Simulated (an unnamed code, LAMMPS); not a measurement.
# Aqueous Li+ and HSO4-, 4.9 mol of salt per kg of water at 330 K (163 atoms): cheaper and dearer calculations compared

One fixed geometry of aqueous Li+ and HSO4-, 4.9 mol of salt per kg of water at 330 K (163 atoms) is solved on a ladder of settings. A setting counts as converged where the r.m.s. difference of forces stays under 1 % of the r.m.s. force.

Program: the unnamed code. Level of theory: Kohn-Sham DFT, PBE+D4, PAW (set soft_2), plane waves. Results are calculated unless marked as measured.

## Step 1: The starting structure

The cell holds 163 atoms: 61 O, 4 S, 94 H and 4 Li. Its edges and angles: a = 11.654 Å, b = 11.654 Å, c = 11.654 Å, α = 90.0°, β = 90.0°, γ = 90.0°. 45 H2O, 4 Li+, 4 HSO4- placed at random, at 1.29 g/cm³; overlaps pushed apart, then 10 ps at 420 K with Joung-Cheatham ions (J. Phys. Chem. B 112, 9020 (2008)); MMFF94 bonds, angles, torsions, charges and radii (Halgren, J. Comput. Chem. 17, 490 (1996)) in harmonic and 12-6 forms; SPC/E water (Berendsen, Grigera and Straatsma, J. Phys. Chem. 91, 6269 (1987)). Snapshot after 20 ps at 330 K and fixed volume.

Limits known from the start: The network of contacts between molecules at the start is that of the classical potential that made the cell, and needn't be the one that DFT or experiment would give. The concentration wasn't checked against solubility and may exceed it. The density was typed from a rule of thumb and may lie off the real one at this temperature. Only the Γ point is sampled in the main run, in a cell whose shortest periodic width is 12 Å.

## Step 2: The classical run that made the cell

A classical potential supplies the starting structure, since it reaches far longer times than DFT.

This step: classical MD, Joung-Cheatham ions (J. Phys. Chem. B 112, 9020 (2008)); MMFF94 bonds, angles, torsions, charges and radii (Halgren, J. Comput. Chem. 17, 490 (1996)) in harmonic and 12-6 forms; SPC/E water (Berendsen, Grigera and Straatsma, J. Phys. Chem. 91, 6269 (1987)) (LAMMPS 22 Jul 2025 - Update 4).

Contents of in.lmp:

```
# aqueous Li+ and HSO4-, 4.9 mol of salt per kg of water
units real
atom_style full
boundary p p p
bond_style harmonic
angle_style harmonic
dihedral_style opls
improper_style harmonic
special_bonds lj 0 0 0.5 coul 0 0 0.75
read_data data.lmp
neigh_modify delay 0 every 1 check yes one 4000
comm_modify cutoff 12.0
timestep 0.5
thermo_style custom step time temp pe press density
thermo_modify norm yes
# push overlapping molecules apart
pair_style soft 2.6
pair_coeff * * 0.0
variable a equal ramp(1,60)
fix ad all adapt 1 pair soft a * * v_a
velocity all create 420 486225 mom yes dist gaussian
fix lim all nve/limit 0.03
fix lan all langevin 420 420 50 486226 zero yes
thermo 1000
run 3000 post no
unfix ad
pair_style lj/cut/coul/long 9.0
pair_modify mix arithmetic tail yes
pair_coeff 1 1 0.0763 3.0430   # O
pair_coeff 2 2 0.2681 3.4180   # S
pair_coeff 3 3 0.0763 3.0960   # O
pair_coeff 4 4 0.0100 1.2000   # H
pair_coeff 5 5 0.1553 3.1660   # O
pair_coeff 6 6 0.0000 1.0000   # H
# [... 20 lines left out ...]
compute msd all msd com yes
thermo 5000
fix md all nvt temp 330 330 100
run 20000 post no
print "== T330: mean square displacement over the hold $(c_msd[4]:%.2f) A^2"
unfix md
uncompute msd
write_dump all custom T330.dump id type xs ys zs modify sort id
```

On the command line:

```bash
$ lmp -in in.lmp -log none -nocite
```

Numbers of over 12 decimals in the logs are rounded to 6 here.

The log of the run:

```text
LAMMPS (22 Jul 2025 - Update 4)
Reading data file ...
  orthogonal box = (0 0 0) to (11.65383 11.65383 11.65383)
  163 atoms
  orthogonal box = (0 0 0) to (11.65383 11.65383 11.65383)
  110 bonds
  73 angles
  12 dihedrals
   Step          Time           Temp          PotEng         Press         Density
         0   0              420            0.58915003     10539.011      1.286999
      1000   500            414.60387      1.3352792      50174.661      1.286999
      2000   1000           422.71974      1.3415142      50943.217      1.286999
      3000   1500           374.26161      1.3004837      53729.103      1.286999
[... 30 lines left out ...]
10000 steps with 163 atoms
   Step          Time           Temp          PotEng         Press         Density
[... 4 lines left out ...]
5000 steps with 163 atoms
   Step          Time           Temp          PotEng         Press         Density
[... 2 lines left out ...]
     25000   24000          327.92704     -11.043205      4364.8709      1.286999
     30000   29000          304.0846      -11.237857      1446.5115      1.286999
     35000   34000          278.55033     -11.152009     -3737.2974      1.286999
     37000   36000          365.5909      -11.026726      4866.9165      1.286999
20000 steps with 163 atoms
== T330: mean square displacement over the hold 15.27 A^2
```

The input also reads data.lmp (atoms, bonds and types; not printed here).

## Step 3: Plane-wave single point

This run is the reference for what follows, at a cutoff of 420 eV.

Contents of input.yaml:

```yaml
crystal:
  lattice:
    - [11.65383, 0.0, 0.0]
    - [0.0, 11.65383, 0.0]
    - [0.0, 0.0, 11.65383]
  atoms:
    - { symbol: O, position: [0.70576, 0.12031, 0.86055] }
    - { symbol: S, position: [0.72851, 0.18158, 0.7486] }
    - { symbol: O, position: [0.73994, 0.08905, 0.66585] }
    - { symbol: O, position: [0.83265, 0.25214, 0.76194] }
    - { symbol: O, position: [0.62747, 0.25211, 0.73101] }
    - { symbol: H, position: [0.6602, 0.054, 0.8388] }
    - { symbol: O, position: [0.36999, 0.76725, 0.67934] }
    - { symbol: S, position: [0.30754, 0.68724, 0.76036] }
    - { symbol: O, position: [0.38766, 0.65361, 0.84579] }
    - { symbol: O, position: [0.2643, 0.59934, 0.68548] }
    - { symbol: O, position: [0.2231, 0.76139, 0.81298] }
    - { symbol: H, position: [0.29971, 0.80343, 0.6437] }
    - { symbol: O, position: [0.35667, 0.21355, 0.4478] }
    - { symbol: S, position: [0.43371, 0.29296, 0.36594] }
    - { symbol: O, position: [0.37247, 0.39886, 0.38102] }
    - { symbol: O, position: [0.41807, 0.23803, 0.25589] }
    - { symbol: O, position: [0.54722, 0.28211, 0.41159] }
    - { symbol: H, position: [0.38379, 0.23084, 0.52948] }
    - { symbol: O, position: [0.19326, 0.44425, 0.98381] }
    - { symbol: S, position: [0.17277, 0.33106, 0.05666] }
    - { symbol: O, position: [0.25168, 0.25177, 0.00975] }
    - { symbol: O, position: [0.05707, 0.30157, 0.03279] }
    - { symbol: O, position: [0.19784, 0.36782, 0.17288] }
    - { symbol: H, position: [0.15637, 0.50782, 0.01851] }
    - { symbol: O, position: [0.81945, 0.07249, 0.31458] }
    - { symbol: H, position: [0.8203, 0.1294, 0.25037] }
    - { symbol: H, position: [0.75491, 0.09071, 0.36811] }
    - { symbol: O, position: [0.64794, 0.09497, 0.46302] }
    - { symbol: H, position: [0.68853, 0.0965, 0.5386] }
    - { symbol: H, position: [0.60948, 0.17051, 0.44967] }
    - { symbol: O, position: [0.21909, 0.9268, 0.59416] }
    - { symbol: H, position: [0.27093, 0.91584, 0.52667] }
    [... 125 atom lines left out ...]
    - { symbol: H, position: [0.91276, 0.64536, 0.70824] }
    - { symbol: H, position: [0.88094, 0.56336, 0.81732] }
    - { symbol: Li, position: [0.23732, 0.45483, 0.30977] }
    - { symbol: Li, position: [0.09371, 0.85462, 0.83632] }
    - { symbol: Li, position: [0.60042, 0.40373, 0.78178] }
    - { symbol: Li, position: [0.37923, 0.21527, 0.10135] }
kpoints:
  mp_grid: { grid: [1, 1, 1] }
hamiltonian:
  xc: pbe
  dispersion: d4
scf:
  occupations: { method: fixed }
output:
  forces: true
  stress: true
  populations: true
  dos:
    method: { smearing: { sigma: 0.15 } }
    de: 0.1
    projected: { site_lists: { H: [H], Li: [Li], O: [O], S: [S] } }
  eigenvalues: true
  write_density: true
  write_potential: true
  volumetric_format: npy
  elf: true
```

On the command line:

```bash
$ dft run input.yaml --threads 8 --pin off --max-ram 15872MiB --backend cpu --events-out ev --progress --plain --runs-dir out
```

The log of the run:

```text
Engine: dft, x86_64-unknown-linux-gnu
Pseudopotentials: kind: paw
Pseudopotential: O, paw, valence charge 6, recommended cutoff 420 eV (normal), O.paw
Pseudopotential: S, paw, valence charge 6, recommended cutoff 420 eV (normal), S.paw
Pseudopotential: H, paw, valence charge 1, recommended cutoff 420 eV (normal), H.paw
Pseudopotential: Li, paw, valence charge 3, recommended cutoff 420 eV (normal), Li.paw
[... 5 lines on functional and potentials left out ...]
Crystal: 163 atoms, lattice volume = 1582.727 Å³
Basis set: ecut = 420 eV, 31103 PW (Γ), exchange–correlation on 160×160×160 points (8 copies of the dense FFT grid, shifted against one another)
Bands: 411, of which v1, the nominal top of the filled ones, is band 248 counted from 1 (247 counted from 0)
Symmetry: 1 space group operations
Space group: P1 (ITA 1), of the structure as read, at distance tolerance 1.2e-4 Å
k-points: 1
[... 9 lines on functional and potentials left out ...]
Initial density: superposition of atomic densities (neutral atoms: chi_scale 0, normalization atom), corrected by the library's trained network
Initial wavefunctions: pseudopotential atomic-orbital guess
Functional: x = pbe(κ = 0.804, μ = 0.219515), c = pbe(β = 0.066725)
SCF iter   1: F=—  HF=-40556.278565 eV  |F-HF|=—  |Δ(HF+E_count)|=         —  Δρ=3.50e-3  dr2=2.50e-1  ethr=1.77e-3  ⟨swp⟩=4.0  Hψ=1578  notcnv=0  defer=159
preconditioner: auto → Resta (q_TF=auto, 2.249 Å⁻¹)  ε∞=2.3  [insulator: Δε(μ)=4.147 eV  Ē_g=17.727 eV  n_scr=304 (ndim 8)  ℏωp=20.4 eV  f_vac=0.239  ε∞_Penn≈2.3]
SCF iter   2: F=—  HF=-40556.132484 eV  |F-HF|=—  |Δ(HF+E_count)|=   1.46e-1  Δρ=1.72e-3  dr2=5.06e-2  ethr=5.05e-5  ⟨swp⟩=2.0  Hψ=712  notcnv=0  defer=161
SCF iter   3: F=—  HF=-40556.118789 eV  |F-HF|=—  |Δ(HF+E_count)|=   1.37e-2  Δρ=7.31e-4  dr2=1.36e-2  ethr=1.02e-5  ⟨swp⟩=3.0  Hψ=502  notcnv=0  defer=161
SCF iter   4: F=—  HF=-40556.115058 eV  |F-HF|=—  |Δ(HF+E_count)|=   3.73e-3  Δρ=2.66e-4  dr2=1.32e-3  ethr=2.74e-6  ⟨swp⟩=2.0  Hψ=497  notcnv=0  defer=161
SCF iter   5: F=—  HF=-40556.114927 eV  |F-HF|=—  |Δ(HF+E_count)|=   1.32e-4  Δρ=1.36e-4  dr2=2.62e-4  ethr=2.65e-7  ⟨swp⟩=3.0  Hψ=508  notcnv=0  defer=161
SCF iter   6: F=—  HF=-40556.114902 eV  |F-HF|=—  |Δ(HF+E_count)|=   2.50e-5  Δρ=5.76e-5  dr2=4.36e-5  ethr=5.29e-8  ⟨swp⟩=3.0  Hψ=504  notcnv=0  defer=157
SCF iter   7: F=—  HF=-40556.114706 eV  |F-HF|=—  |Δ(HF+E_count)|=   1.96e-4  Δρ=1.54e-5  dr2=3.07e-6  ethr=8.79e-9  ⟨swp⟩=2.0  Hψ=656  notcnv=0  defer=156
SCF iter   8: F=—  HF=-40556.114707 eV  |F-HF|=—  |Δ(HF+E_count)|=   1.95e-6  Δρ=9.38e-6  dr2=1.18e-6  ethr=6.19e-10  ⟨swp⟩=3.0  Hψ=568  notcnv=0  defer=156
SCF iter   9: F=-40556.114707 eV  HF=-40556.114707 eV  |F-HF|=2.88e-8  |Δ(HF+E_count)|=   8.88e-8  Δρ=1.92e-6  dr2=5.47e-8  ethr=2.02e-11  ⟨swp⟩=21.0  Hψ=4479  notcnv=0
WARN: dispersion: an atom stands within reach of a switch of its C6 between two reference coordination numbers of its element: through that C6 alone, e_disp changes by 0.025 eV or more while the distances to its neighbours run over a stretch of 0.05 Å that contains this geometry (sites counted from 0 in the run's list of atoms or, [...]
SCF 1 converged in 9 iterations: F = -40556.114707 eV  dr2 = 5.47e-8
  greatest PAW one-centre occupation: 1.000 electrons in one spin orbital (limit 2), on the Li atom at site 162 (counted from 0), in its partial waves of l = 0
WARN: The input density's exchange-correlation potential varies sharply where the density is thin. Do not read a vacuum level from v_tot or v_xc, or from such a field of the output density. On a cell that repeats whose density bears no net charge and no dipole along the vacuum's axis use v_es (v_loc + v_h of the components); [...]
SCF converged after 9 iterations
Free energy (F): -40556.114707 eV
Harris-Foulkes:  -40556.114707 eV  (|F-HF|=2.88e-8)
Internal energy: -40556.114707 eV  (E = F + TS)
E sigma→0 (E₀):  -40556.114707 eV
Fermi energy:    -0.782731 eV
--- Per-component energies (eV) ---
  E_band       = -4691.015803
  E_kinetic    = 12567.672584
  E_local      = -39720.084890  (includes V_loc(G=0)·N_el)
  E_nonlocal   = 3068.633625
  E_hartree    = 14474.469455
  E_xc         = -5746.020467
  E_vxc        = -7197.236558  (∫ρ·V_xc dr)
  E_paw        = -12218.007284  (= ΣΔE_a)
  E_vpaw       = -2358.993465  (= ΣTr[D̂ρ^β])
  E_aug_tail   = 0.043525  (compensation charges beyond the density's cutoff)
  E_ewald      = -12976.045899
  E_disp       = -6.775357  (pairwise vdW)
  E_smearing   = -0.000000  (= −TS)
  E_closure    = 0.000000  (closes the sum)
  Σ components = -40556.114707   (vs F -40556.114707, Δ=0.00e0)
--- Forces (eV/Å), atoms counted from 1 ---
  atom   1  O     -0.21084989    -1.29089426     3.05311112
  atom   2  S      1.39993559     1.45949296    -3.21760426
  atom   3  O      0.30421228    -0.29700899    -0.35647553
  atom   4  O     -0.56267340    -0.89155254     0.02897497
  atom   5  O     -1.08625032     1.00531403    -0.53132861
  atom   6  H     -0.71521218    -0.81044852     0.35199126
  atom   7  O      1.03370281     1.82791207    -2.15075035
  atom   8  S     -1.11412376     1.49953657     1.82851291
  atom   9  O      1.93549732    -1.88478122     1.29623290
  atom  10  O     -0.69386236    -2.07524599    -0.58890869
  atom  11  O     -1.75415379     0.04122963     0.56441033
  atom  12  H      0.72647928     1.12191268    -0.35381956
  atom  13  O      0.33890428    -0.51922279     1.40887903
  atom  14  S     -2.89547645    -2.47231939    -0.96255243
[...]
atom 162  Li    -0.14191310     1.03291084     0.33764961
  atom 163  Li     0.79701885    -0.18153804    -0.33952349
  max |Σ_I F_I| component: 9.31e-5 eV/Å
--- Stress (GPa, compression-positive) ---
        0.726675      -0.500889       0.163311
       -0.500887       0.358549      -0.403546
        0.163312      -0.403547       0.212184
  P = ⅓ Tr σ = 0.4325 GPa (4.325 kbar)
--- Band table (eV) ---
  k-point 0: bands = ["-43.8866", "-43.7996", "-43.7200", "-43.5378", [... 395 levels ...], "12.0253", "12.0800", "12.0857", "12.1511", "12.1694", "12.1824", "12.2069", "12.2505", "12.2870", "12.3073", "12.3508", "12.4409"]
--- Löwdin populations: 163 sites ---
  site symbol       q [e]
     0      O      6.6153
     1      S      3.4760
     2      O      6.7453
[...]
162     Li      2.2396
  spilling = 0.012953 (of n_electrons = 496.000000)
```

The job ended after 10 s (8 threads of Intel Xeon Platinum 8488C (Sapphire Rapids), shared host; peak memory 2.2 GiB).

The program notes that the dispersion model switches parameters near this geometry and the exchange-correlation potential is rough where the density is thin.

The run gave:

```yaml
free_energy: -40556.1147 eV
free_energy_per_atom: -248.8105 eV/atom
scf_cycles: 9
pressure: 0.4325 GPa
r_m_s_force_component: 0.7706 eV/Å
longest_force: 4.575 eV/Å
fermi_energy: -0.7827 eV
spacing_of_highest_filled_and_lowest_empty_level: 3.885 eV
spilling_of_the_projection: 0.01295
```

The r.m.s. force component of 0.77 eV/Å and the pressure of 0.43 GPa set the scale for the differences below.

## Step 4: Cutoff 600 eV

A higher cutoff tests whether the basis of the reference is converged. It goes from 420 to 600 eV.

Edit input.yaml of step 3 so:

```diff
@@ -17,3 +17,3 @@
   stress: true
-  populations: true
+  populations: intrinsic
   dos:
@@ -23,5 +23,3 @@
   eigenvalues: true
-  write_density: true
-  write_potential: true
-  volumetric_format: npy
-  elf: true
+basis:
+  ecutwfc: "600 eV"
```

The log of the run:

```text
[...]
Crystal: 163 atoms, lattice volume = 1582.727 Å³
Basis set: ecut = 600 eV, 52635 PW (Γ), exchange–correlation on 192×192×192 points (8 copies of the dense FFT grid, shifted against one another)
Bands: 411, of which v1, the nominal top of the filled ones, is band 248 counted from 1 (247 counted from 0)
Symmetry: 1 space group operations
[...]
k-points: 1
[...]
SCF iter   1: F=—  HF=-40556.989835 eV  |F-HF|=—  |Δ(HF+E_count)|=         —  Δρ=3.65e-3  dr2=2.51e-1  ethr=1.77e-3  ⟨swp⟩=4.0  Hψ=1588  notcnv=0  defer=159
[...]
SCF iter   8: F=—  HF=-40556.834724 eV  |F-HF|=—  |Δ(HF+E_count)|=   1.96e-6  Δρ=8.73e-6  dr2=1.01e-6  ethr=5.83e-10  ⟨swp⟩=3.0  Hψ=507  notcnv=0  defer=156
SCF iter   9: F=-40556.834724 eV  HF=-40556.834724 eV  |F-HF|=2.75e-8  |Δ(HF+E_count)|=   4.34e-8  Δρ=1.90e-6  dr2=5.08e-8  ethr=2.02e-11  ⟨swp⟩=15.0  Hψ=3331  notcnv=0
[...]
SCF 1 converged in 9 iterations: F = -40556.834724 eV  dr2 = 5.08e-8
[...]
SCF converged after 9 iterations
Free energy (F): -40556.834724 eV
[...]
Internal energy: -40556.834724 eV  (E = F + TS)
E sigma→0 (E₀):  -40556.834724 eV
Fermi energy:    -0.783208 eV
[...]
Σ components = -40556.834724   (vs F -40556.834724, Δ=0.00e0)
--- Forces (eV/Å), atoms counted from 1 ---
  atom   1  O     -0.21902567    -1.30589425     3.05338816
  atom   2  S      1.39888042     1.45943337    -3.21852062
  atom   3  O      0.30407227    -0.29788856    -0.35970088
  atom   4  O     -0.56099316    -0.88981560     0.02981422
[...]
atom 163  Li     0.79752294    -0.18174586    -0.33983982
  max |Σ_I F_I| component: 5.45e-5 eV/Å
--- Stress (GPa, compression-positive) ---
        0.673887      -0.500313       0.156724
       -0.500311       0.302076      -0.409557
        0.156725      -0.409558       0.159645
  P = ⅓ Tr σ = 0.3785 GPa (3.785 kbar)
--- Band table (eV) ---
[...]
--- intrinsic populations: 163 sites ---
  site symbol       q [e]
     0      O      6.7412
     1      S      3.5265
     2      O      6.8887
[...]
162     Li      2.2397
  spilling = 0.000000 (of n_electrons = 496.000000)
```

It took 14 s on 8 threads; peak memory 3.4 GiB; 1.7 min of CPU time.

Forces differ from the reference by 7.9 meV/Å r.m.s., 1.0 % of their size, over a tolerance of 1 %; the energy by -4.4 meV/atom and the pressure by -0.054 GPa. This is the tighter run, so the reference isn't converged in this setting (nor is this run shown to be).

(Continued in part 2 of 4.)

[Logs are printed without paths, hosts, clocks, repeated set-up lines and the standing remarks that a program may print on its own settings, such as how far it seeks lower states.]

[Hosts, paths, dates, database ids (printed as entryN), source tags and the programs' standing remarks are cut or masked in the printed files.]

[The MMFF94 radii named for the starting cell were scaled by 0.96; in molecules described by MMFF94, hydrogen bound to N, O or S took a small fixed 12-6 site in their place.]
